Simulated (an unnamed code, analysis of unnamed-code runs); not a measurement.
# A hop of F in Cs2HgF4 (I4/mmm), charge +1

How high is the barrier when F changes place in Cs2HgF4 (I4/mmm)? The case: V_F hop (3.2 Å), charge +1, in a cell of 28 host atoms with 1 F taken out.

Method: plane-wave PAW DFT, PBEsol; nudged elastic band between two relaxed defect structures at fixed charge in a uniform background, in the unnamed code.

## 1. The structure

The cell holds 27 atoms: 8 Cs, 4 Hg and 15 F. Its edges and angles: a = 9.307 Å, b = 9.307 Å, c = 7.859 Å, α = 107.2°, β = 107.2°, γ = 90.0°. It derives from Cs2HgF4 (space group I4/mmm). Nearest the centre at fractional (0.414, 0.539, 0.155): F14 at 1.61 Å, Hg24 at 1.61 Å, Cs2 at 2.76 Å, Cs9 at 2.76 Å, F26 at 2.83 Å, F20 at 2.83 Å, F5 at 3.53 Å, Hg10 at 3.66 Å. The cell carries charge +1.

The cell's shortest repeat is 7.9 Å.

## 2. Relaxation of the start point, charge +1

The ends come first: from an unrelaxed start the top is counted from too high an energy, and the barrier comes out too low. Small random displacements break the symmetry of the ideal sites, so that the defect can distort if it gains by it. The charge of +1 is set by the electron count, and a uniform background keeps the cell neutral.

Input file qp1.start/input.yaml:

```yaml
crystal:
  lattice:
    - [0.0, -9.3073282, 0.0]
    - [9.3073282, 0.0, 0.0]
    - [-2.32683205, 2.32683205, 7.13660657]
  atoms:
    - { symbol: Cs, position: [0.17911681, 0.17911681, 0.71646722] }
    - { symbol: Cs, position: [0.32088319, 0.32088319, 0.28353278] }
    - { symbol: Hg, position: [0.0, 0.0, 0.0] }
    - { symbol: F, position: [0.07790955, 0.07790955, 0.3116382] }
    - { symbol: F, position: [0.42209045, 0.42209045, 0.6883618] }
    - { symbol: F, position: [0.0, 0.25, 0.0] }
    - { symbol: F, position: [0.25, 0.0, 0.0] }
    - { symbol: Cs, position: [0.17911681, 0.67911681, 0.71646722] }
    - { symbol: Cs, position: [0.32088319, 0.82088319, 0.28353278] }
    - { symbol: Hg, position: [0.0, 0.5, 0.0] }
    - { symbol: F, position: [0.07790955, 0.57790955, 0.3116382] }
    - { symbol: F, position: [0.42209045, 0.92209045, 0.6883618] }
    - { symbol: F, position: [0.0, 0.75, 0.0] }
    - { symbol: F, position: [0.25, 0.5, 0.0] }
    - { symbol: Cs, position: [0.67911681, 0.17911681, 0.71646722] }
    - { symbol: Cs, position: [0.82088319, 0.32088319, 0.28353278] }
    - { symbol: Hg, position: [0.5, 0.0, 0.0] }
    - { symbol: F, position: [0.57790955, 0.07790955, 0.3116382] }
    - { symbol: F, position: [0.92209045, 0.42209045, 0.6883618] }
    - { symbol: F, position: [0.5, 0.25, 0.0] }
    - { symbol: F, position: [0.75, 0.0, 0.0] }
    - { symbol: Cs, position: [0.67911681, 0.67911681, 0.71646722] }
    - { symbol: Cs, position: [0.82088319, 0.82088319, 0.28353278] }
    - { symbol: Hg, position: [0.5, 0.5, 0.0] }
    - { symbol: F, position: [0.92209045, 0.92209045, 0.6883618] }
    - { symbol: F, position: [0.5, 0.75, 0.0] }
    - { symbol: F, position: [0.75, 0.5, 0.0] }
total_charge: 1
basis:
  ecutwfc: 420
  xc_grid: 2
hamiltonian:
  xc: pbesol
kpoints:
  mp_grid: { grid: [1, 1, 1], shift: [0.25, 0.25, 0.25] }
scf:
  occupations: { method: fixed }
  max_iter: 120
output:
  forces: true
relax:
  f_tol: 0.015
  max_steps: 70
  random_displacement: { amplitude: 0.03, seed: 8677 }
```

Command:

```
dft run input.yaml --threads 4 --pin off --max-ram 7536MiB --backend cpu --events-out ev --progress --plain --runs-dir out
```

Numbers of over 12 decimals in the logs are rounded to 6 here.

The log of the run:

```text
[... repeated set-up lines and file paths are left out, and long positions are rounded to six places ...]
The last accepted step is kept in <dir> (removed where the run ends without a failure and the disk answers)
Engine: dft, x86_64-unknown-linux-gnu
Pseudopotentials: kind: paw
Pseudopotential: Cs, paw, valence charge 9, recommended cutoff 420 eV (normal), Cs.paw
Pseudopotential: Hg, paw, valence charge 20, recommended cutoff 420 eV (normal), Hg.paw
Pseudopotential: F, paw, valence charge 7, recommended cutoff 420 eV (normal), F.paw
Functional definition: PBEsol
  exchange = pbesol_x
  correlation = pbesol_c
Crystal: 27 atoms, lattice volume = 618.218 Å³
Basis set: ecut = 420 eV, 12065 PW (Γ), exchange–correlation on 128×128×108 points (8 copies of the dense FFT grid, shifted against one another)
Bands: 155, of which v1, the nominal top of the filled ones, is band 128 counted from 1 (127 counted from 0)
Symmetry: 1 space group operations
k-points: 1
Non-local potential: Cs, projectors of the file, l = 0: 3, l = 1: 2, l = 2: 2, l = 3: 2
Non-local potential: Hg, projectors of the file, l = 0: 3, l = 1: 2, l = 2: 2, l = 3: 1
Non-local potential: F, projectors of the file, l = 0: 2, l = 1: 2, l = 2: 1
PAW form: soft (Blöchl's): semilocal exchange-correlation on the pseudo side does not see the compensation charge
PAW frozen core: Cs, regenerated for the run's functional, and the local potential with it (the file was generated under x = pbe(κ = 0.804, μ = 0.219515), c = pbe(β = 0.066725))
PAW frozen core: Hg, regenerated for the run's functional, and the local potential with it (the file was generated under x = pbe(κ = 0.804, μ = 0.219515), c = pbe(β = 0.066725))
PAW frozen core: F, regenerated for the run's functional, and the local potential with it (the file was generated under x = pbe(κ = 0.804, μ = 0.219515), c = pbe(β = 0.066725))
PAW one-centre angular grid: Cs, 194 points (default); XC on 64 Gauss nodes
PAW one-centre angular grid: Hg, 590 points (default); XC on 64 Gauss nodes
PAW one-centre angular grid: F, 110 points (default); XC on 64 Gauss nodes
Initial density: superposition of atomic densities (neutral atoms scaled as one to the charged cell's electrons: chi_scale 0, normalization atom), corrected by the library's trained network
Initial wavefunctions: pseudopotential atomic-orbital guess
Functional: x = pbesol(κ = 0.804, μ = 0.123457), c = pbesol(β = 0.046)
SCF iter   1: F=—  HF=-111387.426730 eV  |F-HF|=—  |Δ(HF+E_count)|=         —  Δρ=9.53e-3  dr2=8.48e-1  ethr=1.77e-3  ⟨swp⟩=5.0  Hψ=457  notcnv=0  defer=25
preconditioner: auto → Resta (q_TF=auto, 2.355 Å⁻¹)  ε∞=3.6  [insulator: Δε(μ)=2.130 eV  Ē_g=13.782 eV  n_scr=134 (ndim 8)  ℏωp=22.4 eV  f_vac=0.131  ε∞_Penn≈3.6]
SCF iter   2: F=—  HF=-111387.205858 eV  |F-HF|=—  |Δ(HF+E_count)|=   2.21e-1  Δρ=3.45e-3  dr2=1.44e-1  ethr=3.31e-4  ⟨swp⟩=2.0  Hψ=234  notcnv=0  defer=25
SCF iter   3: F=—  HF=-111387.176426 eV  |F-HF|=—  |Δ(HF+E_count)|=   2.94e-2  Δρ=2.06e-3  dr2=3.57e-2  ethr=5.62e-5  ⟨swp⟩=3.0  Hψ=338  notcnv=0  defer=25
SCF iter   4: F=—  HF=-111387.171263 eV  |F-HF|=—  |Δ(HF+E_count)|=   5.16e-3  Δρ=9.55e-4  dr2=6.79e-3  ethr=1.39e-5  ⟨swp⟩=2.0  Hψ=236  notcnv=0  defer=25
SCF iter   5: F=—  HF=-111387.171683 eV  |F-HF|=—  |Δ(HF+E_count)|=   4.20e-4  Δρ=4.45e-4  dr2=1.31e-3  ethr=2.65e-6  ⟨swp⟩=2.0  Hψ=281  notcnv=0  defer=25
SCF iter   6: F=—  HF=-111387.171662 eV  |F-HF|=—  |Δ(HF+E_count)|=   2.14e-5  Δρ=2.13e-4  dr2=3.16e-4  ethr=5.13e-7  ⟨swp⟩=2.0  Hψ=247  notcnv=0  defer=25
SCF iter   7: F=—  HF=-111387.171957 eV  |F-HF|=—  |Δ(HF+E_count)|=   2.95e-4  Δρ=5.11e-5  dr2=3.21e-5  ethr=1.24e-7  ⟨swp⟩=2.0  Hψ=223  notcnv=0  defer=25
SCF iter   8: F=—  HF=-111387.172022 eV  |F-HF|=—  |Δ(HF+E_count)|=   6.53e-5  Δρ=4.50e-5  dr2=9.09e-6  ethr=1.25e-8  ⟨swp⟩=2.0  Hψ=243  notcnv=0  defer=25
SCF iter   9: F=-111387.172025 eV  HF=-111387.172025 eV  |F-HF|=2.42e-7  |Δ(HF+E_count)|=   2.83e-6  Δρ=1.80e-5  dr2=1.71e-6  ethr=2.20e-9  ⟨swp⟩=4.0  Hψ=446  notcnv=0
SCF 1 converged in 9 iterations: F = -111387.172025 eV  dr2 = 1.71e-6
  greatest PAW one-centre occupation: 1.000 electrons in one spin orbital (limit 2), on the Hg atom at site 23 (counted from 0), in its partial waves of l = 0
relax step   1: F+E_penalty+E_count = -111387.17202536 eV  Δ(F+E_penalty+E_count) = +0.000e0 eV  max|allowed force component| = 9.228e-1 eV/Å  Δτ_max = 0.0000 Å  (9 SCF iters, dr2 threshold 5.63e-6 eV, accepted)
[... the SCF cycles and remarks between the steps are left out from here to the last step ...]
relax step   2: F+E_penalty+E_count = -111387.63275669 eV  Δ(F+E_penalty+E_count) = -4.607e-1 eV  max|allowed force component| = 2.828e-1 eV/Å  Δτ_max = 0.1960 Å  (8 SCF iters, dr2 threshold 5.32e-5 eV, accepted)
relax step   3: F+E_penalty+E_count = -111387.71822278 eV  Δ(F+E_penalty+E_count) = -8.547e-2 eV  max|allowed force component| = 8.316e-2 eV/Å  Δτ_max = 0.1388 Å  (8 SCF iters, dr2 threshold 5.00e-6 eV, accepted)
relax step   4: F+E_penalty+E_count = -111387.72701986 eV  Δ(F+E_penalty+E_count) = -8.797e-3 eV  max|allowed force component| = 2.402e-2 eV/Å  Δτ_max = 0.0824 Å  (8 SCF iters, dr2 threshold 5.98e-7 eV, accepted)
relax step   5: F+E_penalty+E_count = -111387.72846172 eV  Δ(F+E_penalty+E_count) = -1.442e-3 eV  max|allowed force component| = 1.034e-2 eV/Å  Δτ_max = 0.0552 Å  (8 SCF iters, accepted)
SCF iter   1: F=—  HF=-111387.730207 eV  |F-HF|=—  |Δ(HF+E_count)|=         —  Δρ=1.01e-3  dr2=3.53e-3  ethr=1.20e-5  ⟨swp⟩=3.0  Hψ=281  notcnv=0  defer=25
SCF iter   2: F=—  HF=-111387.729020 eV  |F-HF|=—  |Δ(HF+E_count)|=   1.19e-3  Δρ=4.40e-4  dr2=6.65e-4  ethr=1.38e-6  ⟨swp⟩=2.0  Hψ=266  notcnv=0  defer=25
SCF iter   3: F=—  HF=-111387.728781 eV  |F-HF|=—  |Δ(HF+E_count)|=   2.39e-4  Δρ=1.35e-4  dr2=6.92e-5  ethr=2.60e-7  ⟨swp⟩=2.0  Hψ=236  notcnv=0  defer=23
SCF iter   4: F=—  HF=-111387.728680 eV  |F-HF|=—  |Δ(HF+E_count)|=   1.02e-4  Δρ=4.57e-5  dr2=6.49e-6  ethr=2.70e-8  ⟨swp⟩=2.0  Hψ=234  notcnv=0  defer=23
SCF iter   5: F=—  HF=-111387.728680 eV  |F-HF|=—  |Δ(HF+E_count)|=   2.56e-7  Δρ=1.02e-5  dr2=6.98e-7  ethr=2.54e-9  ⟨swp⟩=2.0  Hψ=227  notcnv=0  defer=23
SCF iter   6: F=—  HF=-111387.728680 eV  |F-HF|=—  |Δ(HF+E_count)|=   1.38e-7  Δρ=8.38e-6  dr2=3.43e-7  ethr=3.91e-11  ⟨swp⟩=4.0  Hψ=509  notcnv=0
SCF iter   7: F=-111387.728680 eV  HF=-111387.728680 eV  |F-HF|=1.24e-8  |Δ(HF+E_count)|=   7.73e-9  Δρ=1.50e-6  dr2=1.36e-8  ethr=3.91e-11  ⟨swp⟩=2.0  Hψ=522  notcnv=0
SCF 6 converged in 7 iterations: F = -111387.728680 eV  dr2 = 1.36e-8
relax step   6: F+E_penalty+E_count = -111387.72868028 eV  Δ(F+E_penalty+E_count) = -2.186e-4 eV  max|allowed force component| = 4.957e-3 eV/Å  Δτ_max = 0.0175 Å  (7 SCF iters, accepted)
SCF converged after 7 iterations
Free energy (F): -111387.728680 eV
Harris-Foulkes:  -111387.728680 eV  (|F-HF|=1.24e-8)
Internal energy: -111387.728680 eV  (E = F + TS)
E sigma→0 (E₀):  -111387.728680 eV
Fermi energy:    4.285816 eV
--- Per-component energies (eV) ---
  E_band       = -2813.507809
  E_kinetic    = 6626.429389
  E_local      = -31439.893983  (includes V_loc(G=0)·N_el)
  E_nonlocal   = 1676.035396
  E_hartree    = 13406.294409
  E_xc         = -3427.519411
  E_vxc        = -3564.820738  (∫ρ·V_xc dr)
  E_paw        = -81970.889733  (= ΣΔE_a)
  E_vpaw       = -2923.882672  (= ΣTr[D̂ρ^β])
  E_aug_tail   = 0.033716  (compensation charges beyond the density's cutoff)
  E_ewald      = -16261.322989
  E_core_change = 3.104525  (= ΣΔE_core)
  E_smearing   = -0.000000  (= −TS)
  E_closure    = 0.000000  (closes the sum)
  E_deformation_potential = 13.113744  (in the stress; not in F)
  Σ components = -111387.728680   (vs F -111387.728680, Δ=0.00e0)
--- Forces (eV/Å), atoms counted from 1 ---
  atom   1  Cs    -0.00211343     0.00226635    -0.00175189
  atom   2  Cs     0.00186495    -0.00112296    -0.00139012
  atom   3  Hg     0.00105680    -0.00335907     0.00355138
  atom   4  F      0.00051416     0.00052132    -0.00238119
  atom   5  F     -0.00050017     0.00025478     0.00111718
  atom   6  F      0.00228439     0.00007181     0.00495680
  atom   7  F     -0.00030050    -0.00197880     0.00466385
  atom   8  Cs     0.00256310    -0.00075750     0.00077490
  atom   9  Cs     0.00139639    -0.00012581    -0.00026347
  atom  10  Hg     0.00057371     0.00369150    -0.00213384
  atom  11  F     -0.00066641    -0.00171330    -0.00052845
  atom  12  F      0.00152157     0.00013799    -0.00115924
  atom  13  F     -0.00315450    -0.00451212    -0.00208403
  atom  14  F     -0.00170556     0.00118972    -0.00075629
  atom  15  Cs     0.00077454    -0.00268916     0.00007908
  atom  16  Cs     0.00035660    -0.00158337     0.00016012
  atom  17  Hg    -0.00069769     0.00177238    -0.00235710
  atom  18  F     -0.00033427    -0.00081481     0.00051819
  atom  19  F     -0.00067230    -0.00203855    -0.00092492
  atom  20  F     -0.00350205     0.00091545    -0.00054391
  atom  21  F      0.00309327     0.00412417    -0.00207191
  atom  22  Cs    -0.00038377     0.00137534    -0.00076143
  atom  23  Cs     0.00121765     0.00099305     0.00100797
  atom  24  Hg     0.00105107    -0.00061068    -0.00032438
  atom  25  F      0.00063745     0.00014488     0.00117745
  atom  26  F     -0.00417882    -0.00028851     0.00087178
  atom  27  F     -0.00074277     0.00418988     0.00054084
  max |Σ_I F_I| component: 5.40e-5 eV/Å
--- Relaxed structure (6 steps of the walk, 6 accepted, 0 SCFs on fresh bases) ---
  F+E_penalty+E_count = -111387.72868028 eV   max|allowed force component| = 4.957e-3 eV/Å
  atoms:
    - { symbol: Cs, position: [0.176029, 0.175358, 0.717858] }
    - { symbol: Cs, position: [0.305661, 0.304753, 0.275356] }
    - { symbol: Hg, position: [-0.002929, -0.003708, -0.007941] }
    - { symbol: F, position: [0.076438, 0.075456, 0.307094] }
    - { symbol: F, position: [0.438900, 0.439129, 0.660752] }
    - { symbol: F, position: [-0.006123, 0.245493, -0.009627] }
    - { symbol: F, position: [0.246207, -0.006948, -0.009838] }
    - { symbol: Cs, position: [0.180006, 0.677812, 0.713804] }
    - { symbol: Cs, position: [0.306524, 0.829330, 0.285165] }
    - { symbol: Hg, position: [-6.859498227745377e-5, 0.498882, 0.002907] }
    - { symbol: F, position: [0.079260, 0.574491, 0.304783] }
    - { symbol: F, position: [0.427036, 0.920276, 0.700269] }
    - { symbol: F, position: [-0.001566, 0.748079, -0.002033] }
    - { symbol: F, position: [0.266288, 0.502239, 0.013919] }
    - { symbol: Cs, position: [0.678695, 0.179135, 0.713878] }
    - { symbol: Cs, position: [0.830005, 0.305824, 0.285060] }
    - { symbol: Hg, position: [0.499712, -0.000849, 0.002987] }
    - { symbol: F, position: [0.574718, 0.079326, 0.304759] }
    - { symbol: F, position: [0.921156, 0.425972, 0.700112] }
    - { symbol: F, position: [0.502779, 0.265592, 0.013379] }
    - { symbol: F, position: [0.748972, -0.002246, -0.001714] }
    - { symbol: Cs, position: [0.684491, 0.683716, 0.729303] }
    - { symbol: Cs, position: [0.832984, 0.831742, 0.286183] }
    - { symbol: Hg, position: [0.493959, 0.493350, -0.027448] }
    - { symbol: F, position: [0.915974, 0.915402, 0.681798] }
    - { symbol: F, position: [0.508093, 0.744897, 0.033439] }
    - { symbol: F, position: [0.745470, 0.507155, 0.032704] }
```

It took 7.9 s on 4 threads of AMD EPYC 9R45, shared host; peak memory 0.92 GiB.

Step by step:

```
step  energy less that of the first step (eV)  largest force component (eV/Å)
   1                                   0.0000                          0.9228
   2                                  -0.4607                          0.2828
   3                                  -0.5462                          0.0832
   4                                  -0.5550                          0.0240
   5                                  -0.5564                          0.0103
   6                                  -0.5567                          0.0050
```

The atoms that moved most (Å, from the sites as typed, ahead of the random displacement, the mean shift of all atoms taken out):

```
atom      dx      dy      dz  length
  F5   0.229  -0.220  -0.202   0.376
 F26  -0.119   0.003   0.234   0.262
 F27  -0.004   0.119   0.228   0.258
Hg24   0.008  -0.007  -0.201   0.201
 Cs2  -0.125   0.123  -0.063   0.187
 Cs9   0.081   0.138   0.007   0.160
Cs16  -0.138  -0.081   0.006   0.160
 F14  -0.006  -0.119   0.094   0.152
```

The relaxed structure:

```xyz
27
Lattice="0.0000 -9.3073 0.0000 9.3073 0.0000 0.0000 -2.3268 2.3268 7.1366" Properties=species:S:1:pos:R:3 pbc="T T T"
Cs   -0.0382    0.0320    5.1231
Cs    2.1957   -2.2042    1.9651
Hg   -0.0160    0.0088   -0.0567
F    -0.0123    0.0031    2.1916
F     2.5497   -2.5475    4.7155
F     2.3073    0.0346   -0.0687
F    -0.0418   -2.3144   -0.0702
Cs    4.6477   -0.0145    5.0941
Cs    7.0553   -2.1894    2.0351
Hg    4.6365    0.0074    0.0207
F     4.6378   -0.0285    2.1751
F     6.9359   -2.3452    4.9975
F     6.9673    0.0098   -0.0145
F     4.6421   -2.4460    0.0993
Cs    0.0062   -4.6558    5.0947
Cs    2.1831   -7.0618    2.0344
Hg   -0.0149   -4.6440    0.0213
F     0.0292   -4.6400    2.1749
F     2.3356   -6.9445    4.9964
F     2.4408   -4.6484    0.0955
F    -0.0169   -6.9749   -0.0122
Cs    4.6666   -4.6738    5.2047
Cs    7.0754   -7.0870    2.0424
Hg    4.6556   -4.6613   -0.1959
F     6.9335   -6.9388    4.8657
F     6.8552   -4.6512    0.2386
F     4.6442   -6.8622    0.2334
```

Neighbours of F14 at the end:

```
atom  distance (Å)
Hg24         2.235
Hg10         2.455
 Cs2         3.086
 Cs9         3.104
 F20         3.114
 F26         3.127
 Cs1         3.166
 Cs8         3.168
 F11         3.186
```

Numbers from this step:

| Property | Result |
| --- | --- |
| free energy | -111387.7287 eV |
| r.m.s. move of the farther half of the atoms | 0.07097 Å |
| largest move from the ideal geometry of this structure, a common shift of the far atoms taken out | 0.3865 Å |

The relaxation gained 0.557 eV and ended with a largest force component of 0.0050 eV/Å.

[end of part 1 of 4]

[Logs are printed without paths, hosts, clocks, repeated set-up lines and the standing remarks that a program may print on its own settings, such as how far it seeks lower states.]

[Hosts, paths, dates, database ids (printed as entryN), source tags and the programs' standing remarks are cut or masked in the printed files.]
